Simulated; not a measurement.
# Elastic response of Priceite (P2_1/c), Ca2B5H7O13 (108 atoms), part 2 of 3

How stiff is Priceite (P2_1/c), Ca2B5H7O13 (108 atoms), and how do its levels respond to strain?

Kohn-Sham DFT, PBE+D4, PAW (set soft_2), plane waves.

So far. Step 2 (Single point at the start): The r.m.s. force at the start is 0.74 eV/Å. Step 3 (Cell and atoms relaxed): The relaxation converged after 7 steps, with a largest force component of 0.011 eV/Å.

### 4. Single point at the relaxed geometry

One more single point at the end of the walk gives the fuller output and checks the residual forces.

File input.yaml:

```yaml
crystal:
  lattice:
    - [11.58198, -0.00045, -0.00791]
    - [-0.00027, 6.97064, 4.0e-05]
    - [-4.34914, 0.00023, 11.5533]
  atoms:
    - { symbol: Ca, position: [0.00848, 0.75899, 0.58003] }
    - { symbol: Ca, position: [0.99168, 0.25901, 0.92018] }
    - { symbol: Ca, position: [0.99171, 0.2409, 0.42022] }
    - { symbol: Ca, position: [0.0085, 0.74086, 0.08004] }
    - { symbol: Ca, position: [0.3092, 0.24039, 0.37915] }
    - { symbol: Ca, position: [0.69095, 0.74042, 0.12116] }
    [... 96 atom lines left out ...]
    - { symbol: O, position: [0.59025, 0.74415, 0.41081] }
    - { symbol: O, position: [0.40993, 0.24419, 0.08947] }
    - { symbol: O, position: [0.33118, 0.43941, 0.716] }
    - { symbol: O, position: [0.66894, 0.93921, 0.78429] }
    - { symbol: O, position: [0.66889, 0.56048, 0.2843] }
    - { symbol: O, position: [0.33116, 0.06064, 0.21595] }
kpoints:
  mp_grid: { grid: [1, 2, 1] }
hamiltonian:
  xc: pbe
  dispersion: d4
scf:
  occupations: { method: fixed }
output:
  forces: true
  stress: true
  populations: true
  dos:
    method: { smearing: { sigma: 0.08 } }
    de: 0.1
    projected: { site_lists: { B: [B], Ca: [Ca], H: [H], O: [O] } }
  eigenvalues: true
  write_density: true
  write_potential: true
  volumetric_format: npy
```

Command:

```
$ dft run input.yaml --threads 4 --pin off --max-ram 8192MiB --backend cpu --events-out ev --progress --plain --runs-dir out
```

Numbers of over 12 decimals in the logs are rounded to 6 here.

The log of the run:

```text
[...]
Crystal: 108 atoms, lattice volume = 932.502 Å³
Basis set: ecut = 420 eV, 18275 PW (Γ), exchange–correlation on 160×96×180 points (8 copies of the dense FFT grid, shifted against one another)
Bands: 348, of which v1, the nominal top of the filled ones, is band 240 counted from 1 (239 counted from 0)
Symmetry: 1 space group operations
[...]
k-points: 2
[...]
SCF iter   1: F=—  HF=-47707.937262 eV  |F-HF|=—  |Δ(HF+E_count)|=         —  Δρ=3.44e-3  dr2=1.03e-1  ethr=1.77e-3  ⟨swp⟩=6.0  Hψ=2377  notcnv=0  defer=208
[...]
SCF iter   9: F=-47707.915718 eV  HF=-47707.915718 eV  |F-HF|=1.03e-8  |Δ(HF+E_count)|=   1.84e-8  Δρ=9.45e-7  dr2=7.30e-9  ethr=2.08e-11  ⟨swp⟩=9.0  Hψ=3712  notcnv=0
SCF 1 converged in 9 iterations: F = -47707.915718 eV  dr2 = 7.30e-9
[...]
SCF converged after 9 iterations
Free energy (F): -47707.915718 eV
[...]
Internal energy: -47707.915718 eV  (E = F + TS)
E sigma→0 (E₀):  -47707.915718 eV
Fermi energy:    3.643323 eV
[...]
--- Forces (eV/Å), atoms counted from 1 ---
  atom   1  Ca     0.00247595     0.00013257    -0.00040428
  atom   2  Ca    -0.00118639    -0.00035348     0.00089739
  atom   3  Ca    -0.00015139     0.00024427    -0.00149002
  atom   4  Ca    -0.00064733     0.00040897     0.00006618
  atom   5  Ca     0.00875122    -0.00113085    -0.00251317
  atom   6  Ca    -0.00685943    -0.00106585     0.00059157
  atom   7  Ca    -0.01093606     0.00206331     0.00320659
  atom   8  Ca     0.00796329     0.00093022    -0.00318695
  atom   9  B      0.00551949     0.00337997     0.00596802
  atom  10  B     -0.00643966     0.00357299    -0.00713428
  atom  11  B     -0.00640368    -0.00644699    -0.00443554
  atom  12  B      0.00577840    -0.00438354     0.00546882
  atom  13  B      0.00028705    -0.00088341    -0.00274887
  atom  14  B     -0.00037020     0.00159991    -0.00141975
[...]
atom 107  O      0.00369523    -0.00116942     0.00476195
  atom 108  O     -0.00072994    -0.00171107    -0.00297901
  max |Σ_I F_I| component: 4.11e-6 eV/Å
--- Stress (GPa, compression-positive) ---
       -0.005672       0.000088      -0.015624
        0.000088      -0.036089      -0.002181
       -0.015620      -0.002181      -0.015232
  P = ⅓ Tr σ = -0.0190 GPa (-0.190 kbar)
--- Band table (eV) ---
[...]
--- Löwdin populations: 108 sites ---
  site symbol       q [e]
     0     Ca      8.2486
     1     Ca      8.2486
     2     Ca      8.2486
[...]
107      O      6.4900
  spilling = 0.009751 (of n_electrons = 480.000000)
```

The job ended after 23 s (4 threads of Intel Xeon Platinum 8488C (Sapphire Rapids), shared host; peak memory 3.1 GiB; 89 s of CPU time).

Read from the output:

```
free energy                                      : -47707.9157 eV
free energy per atom                             : -441.7400 eV/atom
SCF cycles                                       : 9
pressure                                         : -0.019 GPa
r.m.s. force component                           : 0.0032 eV/Å
longest force                                    : 0.01158 eV/Å
Fermi energy                                     : 3.643 eV
gap (highest filled to lowest empty level) : 5.737 eV
spilling of the projection                       : 0.009751
```

Löwdin charges by element and coordination (they lack the spilled electrons, 0.043 e an atom on average):

| element | coordination | atoms | mean charge (e) | spread | least | most |
| --- | --- | --- | --- | --- | --- | --- |
| B | all | 20 | 0.560 | 0.0181 | 0.527 | 0.583 |
| B | 3 | 4 | 0.583 | 0 | 0.583 | 0.583 |
| B | 4 | 16 | 0.554 | 0.0157 | 0.527 | 0.566 |
| Ca | all | 8 | 1.75 | 0.0017 | 1.75 | 1.75 |
| H | all | 28 | 0.379 | 0.0118 | 0.362 | 0.396 |
| O | all | 52 | -0.599 | 0.0806 | -0.723 | -0.463 |
| O | 2 | 4 | -0.463 | 0 | -0.463 | -0.463 |
| O | 3 | 32 | -0.592 | 0.0732 | -0.723 | -0.49 |
| O | 4 | 16 | -0.645 | 0.0593 | -0.716 | -0.582 |

States in the cell by windows of 1 eV, zero at the Fermi level; the larger projections on atomic orbitals stand beside the total:

| from (eV) | to (eV) | total | O p | B p |
| --- | --- | --- | --- | --- |
| -14 | -9 | 0.0 | 0.0 | 0.0 |
| -9 | -8 | 11.4 | 8.0 | 0.7 |
| -8 | -7 | 17.5 | 12.1 | 1.7 |
| -7 | -6 | 35.1 | 23.9 | 4.7 |
| -6 | -5 | 25.7 | 17.8 | 4.9 |
| -5 | -4 | 29.7 | 21.8 | 4.3 |
| -4 | -3 | 35.7 | 28.4 | 3.0 |
| -3 | -2 | 34.6 | 29.9 | 1.6 |
| -2 | -1 | 59.7 | 55.6 | 1.1 |
| -1 | 0 | 60.1 | 58.0 | 0.5 |
| 0 | 1 | 2.6 | 2.5 | 0.0 |
| 1 | 5 | 0.0 | 0.0 | 0.0 |

The curve was stored every 0.10 eV, coarse against its broadening of 0.08 eV, so these counts are rough.

With fixed occupations the program's Fermi level is the highest filled level; weight inside the gap is the broadening of levels at its edges.

Between -26 and -14 eV lie 152 more states.

The levels nearest the highest filled one (over half full), pooled over k-points and spins:

| level less the highest filled one (eV) | occupation |
| --- | --- |
| -0.0247 | 2 |
| -0.0238 | 2 |
| -0.0232 | 2 |
| -0.007 | 2 |
| -0.0058 | 2 |
| 0 | 2 |
| 5.74 | 0 |
| 6.62 | 0 |
| 6.68 | 0 |
| 6.69 | 0 |
| 6.69 | 0 |
| 6.69 | 0 |

Valence density in the ac plane at fractional y = 0.239, with atoms of Ca and B and H and O within 0.2 Å of it. It is the smooth field of the valence electrons, not physical close to the nuclei.

Ten even steps from '0' (0.0 e/Å³) to '9' (6.6 e/Å³), each cell a mean:
```
421001100000000000110000001100002
841000000133100013210000134200038
520000002697200133100000122100146
000000002563000011000000000000011
001110000110000000000001000000000
001210000000000000000145200012210
010000000000000000001597200159520
000000000110000000001232101255210
100000000101123320000000000000000
000000000001498300000000000000000
000000111001353000000000000000000
000001110000000000000000000000000
431000000000000000110000000000002
951000000134100011110000012100048
520000002697200012100000011000147
000000002663000000000000000000011
001320000110000000000000000000000
013310000000000000000145200002200
011100000000000000001697200146410
000000000000000000001332101233210
000000000001123310000000000000000
000000001001498300000000000000000
000000221001363100000000000000000
000002331000000000000000000000000
```
Columns run along a (11.6 Å), rows up along c (12.3 Å). Atoms in or near the plane, at fractional coordinates: Ca at (0.99, 0.92), Ca at (0.99, 0.42), Ca at (0.31, 0.38), Ca at (0.31, 0.88), B at (0.75, 0.15), B at (0.75, 0.65), B at (0.98, 0.17), B at (0.30, 0.13), H at (0.49, 0.65), H at (0.57, 0.46), H at (0.57, 0.96), O at (0.68, 0.73), O at (0.68, 0.23), O at (0.88, 0.71) and more.

Electrostatic potential energy in the ac plane at fractional y = 0.239, with atoms of Ca and B and H and O within 0.2 Å of it. With pseudopotentials it is smooth inside the atoms' cores, unlike the true potential.

Ten even steps from '0' (-49 eV) to '9' (10 eV), each cell a mean:
```
246899899888899998527999998899874
016899998533589975469999854699720
158999985000489844799999866898620
789999974113799988999998889998766
998789987668999999999987899999999
987799999999999999999743699986689
578999999999999999998312688731366
168999998766899857999655314633540
589999997313764327999984004888743
999999996336411489999986568999988
999999888888435899999999999999999
888998789999999999999999999999998
236899999888899999537999999999874
016899998532579987669999976898620
158999984000479976899999988998620
789999974113799999999999999998766
997579987668999999999998899999999
975479999999999999999733699997789
467899999999999999998301588842475
058999999756899878999545314644630
489999996102654448999984004898732
999999986225301499999986468999888
999999767888435899999999999999999
888997458999999999999999999999998
```
Columns run along a (11.6 Å; values clipped at the 3rd and 97th percentile), rows up along c (12.3 Å). Atoms in or near the plane, at fractional coordinates: Ca at (0.99, 0.92), Ca at (0.99, 0.42), Ca at (0.31, 0.38), Ca at (0.31, 0.88), B at (0.75, 0.15), B at (0.75, 0.65), B at (0.98, 0.17), B at (0.30, 0.13), H at (0.49, 0.65), H at (0.57, 0.46), H at (0.57, 0.96), O at (0.68, 0.73), O at (0.68, 0.23), O at (0.88, 0.71) and more.

The highest filled and lowest empty levels differ by 5.74 eV on the run's k-points; the mesh holds the band edges only if they fold onto it, so the gap at this level can be narrower or closed, while semilocal functionals tend to narrow gaps against experiment. Mean Löwdin charges: B +0.56, Ca +1.75, H +0.38, O -0.60 e (they miss 0.98 % of the electrons, so they add up to more than the cell's charge).

### 5. Volume -3 %

The relaxed cell is scaled evenly and the atoms are relaxed again; the stress at the end gives one point of P(V).

input.yaml, the sections that differ from step 4:

```yaml
crystal:
  lattice:
    - [11.46498, -0.00045, -0.00783]
    - [-0.00027, 6.90022, 4.0e-05]
    - [-4.30521, 0.00023, 11.43659]
  atoms:
    [... the 108 atom lines of step 4 ...]
output:
  forces: true
  eigenvalues: true
  stress: true
relax:
  f_tol: 0.05
  max_steps: 70
# kpoints, hamiltonian, scf: as in step 4
```

The log of the run:

```text
Warning: output.stress: scf.convergence.dr2_threshold = 1e-7 eV (the SCF's general default) is looser than the 1.08e-8 eV advised for a printed stress (1e-10 eV for each atom of the cell: 108). What an SCF threshold leaves in a stress goes as its square root, and in the free energy as the threshold itself, and one threshold admits the most on a small cell: [...]
[...]
Crystal: 108 atoms, lattice volume = 904.526 Å³
Basis set: ecut = 420 eV, 17733 PW (Γ), exchange–correlation on 160×96×180 points (8 copies of the dense FFT grid, shifted against one another)
Bands: 348, of which v1, the nominal top of the filled ones, is band 240 counted from 1 (239 counted from 0)
Symmetry: 1 space group operations
[...]
k-points: 2
[...]
SCF iter   1: F=—  HF=-47707.485515 eV  |F-HF|=—  |Δ(HF+E_count)|=         —  Δρ=3.57e-3  dr2=1.03e-1  ethr=1.77e-3  ⟨swp⟩=5.5  Hψ=2377  notcnv=0  defer=208
[...]
SCF iter   5: F=—  HF=-47707.463693 eV  |F-HF|=—  |Δ(HF+E_count)|=   8.49e-5  Δρ=1.01e-4  dr2=6.75e-5  ethr=5.38e-8  ⟨swp⟩=2.0  Hψ=947  notcnv=0  defer=212
SCF iter   6: F=-47707.463695 eV  HF=-47707.463693 eV  |F-HF|=1.97e-6  |Δ(HF+E_count)|=   7.21e-7  Δρ=2.31e-5  dr2=3.66e-6  ethr=1.30e-8  ⟨swp⟩=19.0  Hψ=5389  notcnv=0
SCF 1 converged in 6 iterations: F = -47707.463695 eV  dr2 = 3.66e-6
[...]
relax step   1: F+E_penalty+E_count = -47707.46369546 eV  Δ(F+E_penalty+E_count) = +0.000e0 eV  max|allowed force component| = 4.292e-1 eV/Å  Δτ_max = 0.0000 Å  (6 SCF iters, dr2 threshold 6.25e-5 eV, accepted)
[...]
relax step   2: F+E_penalty+E_count = -47707.68974692 eV  Δ(F+E_penalty+E_count) = -2.261e-1 eV  max|allowed force component| = 2.089e-1 eV/Å  Δτ_max = 0.0453 Å  (6 SCF iters, dr2 threshold 1.15e-5 eV, accepted)
[...]
relax step   3: F+E_penalty+E_count = -47707.73894413 eV  Δ(F+E_penalty+E_count) = -4.920e-2 eV  max|allowed force component| = 1.041e-1 eV/Å  Δτ_max = 0.0339 Å  (6 SCF iters, dr2 threshold 2.73e-6 eV, accepted)
relax step   4: F+E_penalty+E_count = -47707.74499955 eV  Δ(F+E_penalty+E_count) = -6.055e-3 eV  max|allowed force component| = 1.111e-1 eV/Å  Δτ_max = 0.0246 Å  (6 SCF iters, dr2 threshold 2.57e-6 eV, accepted)
relax step   5: F+E_penalty+E_count = -47707.74905016 eV  Δ(F+E_penalty+E_count) = -4.051e-3 eV  max|allowed force component| = 2.137e-2 eV/Å  Δτ_max = 0.0116 Å  (5 SCF iters, dr2 threshold 3.06e-6 eV, accepted)
[...]
relax step   6: F+E_penalty+E_count = -47707.74905047 eV  Δ(F+E_penalty+E_count) = -3.019e-7 eV  max|allowed force component| = 2.126e-2 eV/Å  Δτ_max = 0.0000 Å  (4 SCF iters, accepted)
[...]
SCF converged after 4 iterations
Free energy (F): -47707.749050 eV
[...]
Internal energy: -47707.749050 eV  (E = F + TS)
E sigma→0 (E₀):  -47707.749050 eV
Fermi energy:    3.904832 eV
[...]
Σ components = -47707.749050   (vs F -47707.749050, Δ=0.00e0)
--- Forces (eV/Å), atoms counted from 1 ---
  atom   1  Ca    -0.00306181     0.00016524     0.00404964
  atom   2  Ca     0.00319083     0.00015019    -0.00369911
  atom   3  Ca     0.00280047    -0.00007164    -0.00395667
  atom   4  Ca    -0.00360362    -0.00000094     0.00358734
[...]
atom 108  O      0.00036413    -0.00743160    -0.00520637
  max |Σ_I F_I| component: 1.18e-5 eV/Å
--- Stress (GPa, compression-positive) ---
        1.227680       0.001502      -0.119933
        0.001502       2.226688      -0.001568
       -0.119930      -0.001568       2.252893
  P = ⅓ Tr σ = 1.9024 GPa (19.024 kbar)
--- Band table (eV) ---
[...]
--- Relaxed structure (6 steps of the walk, 6 accepted, 0 SCFs on fresh bases) ---
  F+E_penalty+E_count = -47707.74905047 eV   max|allowed force component| = 2.126e-2 eV/Å
  atoms:
    - { symbol: Ca, position: [0.00913802, 0.759660, 0.579434] }
    - { symbol: Ca, position: [0.991064, 0.259663, 0.920833] }
    - { symbol: Ca, position: [0.991063, 0.240163, 0.420834] }
    - { symbol: Ca, position: [0.00913813, 0.740168, 0.079440] }
[...]
- { symbol: O, position: [0.334973, 0.063799, 0.217890] }
```

Run time: 86 s. Hardware: 4 threads; peak memory 3 GiB.

The program notes that the SCF threshold is loose for the stress.

The relaxation converged after 6 steps, 0.285 eV below its start, with a largest force component of 0.021 eV/Å.

Volume -3 %: the energy stands 0.167 eV above that of the reference, at a pressure of 1.90 GPa.

### 6. Volume +3 %

The relaxed cell is scaled to another volume.

Input and log are left out; they have the form of those shown for this kind of step.

Wall time 85 s (4 threads of Intel Xeon Platinum 8488C (Sapphire Rapids), shared host); peak memory 3.2 GiB.

The program notes that the dispersion model switches parameters near this geometry.

The relaxation converged after 5 steps, 0.268 eV below its start, with a largest force component of 0.036 eV/Å.

Volume +3 %: the energy stands 0.145 eV above that of the reference, at a pressure of -1.48 GPa.

### 7. Volume -6 %

The relaxed cell is scaled to another volume.

Input and log are left out; they have the form of those shown for this kind of step.

Run time: 94 s. Hardware: 4 threads of Intel Xeon Platinum 8488C (Sapphire Rapids), shared host; peak memory 3 GiB; 5.9 min of CPU time.

The relaxation converged after 6 steps, 1.18 eV below its start, with a largest force component of 0.025 eV/Å.

Volume -6 %: the energy stands 0.705 eV above that of the reference, at a pressure of 4.33 GPa.

### 8. Volume +6 %

The relaxed cell is scaled to another volume.

Input and log are left out; they have the form of those shown for this kind of step.

Elapsed: 2.1 min, on 4 threads of Intel Xeon Platinum 8488C (Sapphire Rapids), shared host; peak memory 3.3 GiB.

The relaxation converged after 7 steps, 1.04 eV below its start, with a largest force component of 0.033 eV/Å.

Volume +6 %: the energy stands 0.515 eV above that of the reference, at a pressure of -2.72 GPa.

### 9. Volume -10 %

The relaxed cell is scaled to another volume.

Input and log are left out; they have the form of those shown for this kind of step.

Elapsed: 5.9 min, on 4 threads of Intel Xeon Platinum 8488C (Sapphire Rapids), shared host; peak memory 2.8 GiB; 23 min of CPU time.

The relaxation converged after 27 steps, 4.00 eV below its start, with a largest force component of 0.020 eV/Å.

Volume -10 %: the energy stands 2.19 eV above that of the reference, at a pressure of 8.95 GPa.

### 10. Stretched by 1 % along x

The relaxed cell is strained along x alone, which gives the stiffness along x and its coupling to y and z.

input.yaml, the sections that differ from step 5:

```yaml
crystal:
  lattice:
    - [11.6978, -0.00045, -0.00791]
    - [-0.00027, 6.97064, 4.0e-05]
    - [-4.39263, 0.00023, 11.5533]
  atoms:
    [... the 108 atom lines of step 4 ...]
# kpoints, hamiltonian, scf, output, relax: as in step 5
```

The log of the run:

```text
[...]
Crystal: 108 atoms, lattice volume = 941.827 Å³
Basis set: ecut = 420 eV, 18427 PW (Γ), exchange–correlation on 160×96×180 points (8 copies of the dense FFT grid, shifted against one another)
Bands: 348, of which v1, the nominal top of the filled ones, is band 240 counted from 1 (239 counted from 0)
Symmetry: 1 space group operations
[...]
k-points: 2
[...]
SCF iter   1: F=—  HF=-47707.844226 eV  |F-HF|=—  |Δ(HF+E_count)|=         —  Δρ=3.39e-3  dr2=1.02e-1  ethr=1.77e-3  ⟨swp⟩=6.0  Hψ=2377  notcnv=0  defer=210
[...]
SCF iter   5: F=—  HF=-47707.827959 eV  |F-HF|=—  |Δ(HF+E_count)|=   7.42e-5  Δρ=1.04e-4  dr2=7.37e-5  ethr=6.01e-8  ⟨swp⟩=3.0  Hψ=954  notcnv=0  defer=212
SCF iter   6: F=-47707.827962 eV  HF=-47707.827960 eV  |F-HF|=1.67e-6  |Δ(HF+E_count)|=   1.11e-6  Δρ=2.42e-5  dr2=4.07e-6  ethr=1.30e-8  ⟨swp⟩=18.0  Hψ=5560  notcnv=0
SCF 1 converged in 6 iterations: F = -47707.827962 eV  dr2 = 4.07e-6
[...]
relax step   1: F+E_penalty+E_count = -47707.82796174 eV  Δ(F+E_penalty+E_count) = +0.000e0 eV  max|allowed force component| = 3.010e-1 eV/Å  Δτ_max = 0.0000 Å  (6 SCF iters, dr2 threshold 6.25e-5 eV, accepted)
[...]
relax step   2: F+E_penalty+E_count = -47707.88285786 eV  Δ(F+E_penalty+E_count) = -5.490e-2 eV  max|allowed force component| = 1.163e-1 eV/Å  Δτ_max = 0.0345 Å  (6 SCF iters, dr2 threshold 5.66e-6 eV, accepted)
[...]
relax step   3: F+E_penalty+E_count = -47707.89452096 eV  Δ(F+E_penalty+E_count) = -1.166e-2 eV  max|allowed force component| = 6.759e-2 eV/Å  Δτ_max = 0.0296 Å  (8 SCF iters, accepted)
[...]
relax step   4: F+E_penalty+E_count = -47707.89647917 eV  Δ(F+E_penalty+E_count) = -1.958e-3 eV  max|allowed force component| = 2.664e-2 eV/Å  Δτ_max = 0.0324 Å  (7 SCF iters, accepted)
[...]
SCF converged after 7 iterations
Free energy (F): -47707.896479 eV
[...]
Internal energy: -47707.896479 eV  (E = F + TS)
E sigma→0 (E₀):  -47707.896479 eV
Fermi energy:    3.557722 eV
[...]
Σ components = -47707.896479   (vs F -47707.896479, Δ=0.00e0)
--- Forces (eV/Å), atoms counted from 1 ---
  atom   1  Ca     0.00381840    -0.00166772    -0.00588368
  atom   2  Ca    -0.00316212    -0.00173788     0.00596594
  atom   3  Ca    -0.00321227     0.00166263     0.00603350
  atom   4  Ca     0.00384312     0.00169162    -0.00602041
[...]
atom 108  O     -0.00318692    -0.01818748     0.00112879
  max |Σ_I F_I| component: 1.86e-5 eV/Å
--- Stress (GPa, compression-positive) ---
       -0.454646      -0.000422      -0.080134
       -0.000422      -0.178752      -0.001134
       -0.080130      -0.001133      -0.237195
  P = ⅓ Tr σ = -0.2902 GPa (-2.902 kbar)
--- Band table (eV) ---
[...]
--- Relaxed structure (4 steps of the walk, 4 accepted, 0 SCFs on fresh bases) ---
  F+E_penalty+E_count = -47707.89647917 eV   max|allowed force component| = 2.664e-2 eV/Å
  atoms:
    - { symbol: Ca, position: [0.00825973, 0.758918, 0.580223] }
    - { symbol: Ca, position: [0.991933, 0.258914, 0.920044] }
    - { symbol: Ca, position: [0.991932, 0.240943, 0.420041] }
    - { symbol: Ca, position: [0.00824476, 0.740938, 0.080226] }
[...]
- { symbol: O, position: [0.329102, 0.059837, 0.216513] }
```

Wall time 59 s (4 threads); peak memory 3.1 GiB.

The relaxation converged after 4 steps, 0.0685 eV below its start, with a largest force component of 0.027 eV/Å.

Stretched by 1 % along x: the energy stands 0.0192 eV above that of the reference, at a pressure of -0.290 GPa.

(Part 2 of 3 ends here.)

[Logs are printed without paths, hosts, clocks, repeated set-up lines and the standing remarks that a program may print on its own settings, such as how far it seeks lower states.]

[Hosts, paths, dates, database ids (printed as entryN), source tags and the programs' standing remarks are cut or masked in the printed files.]
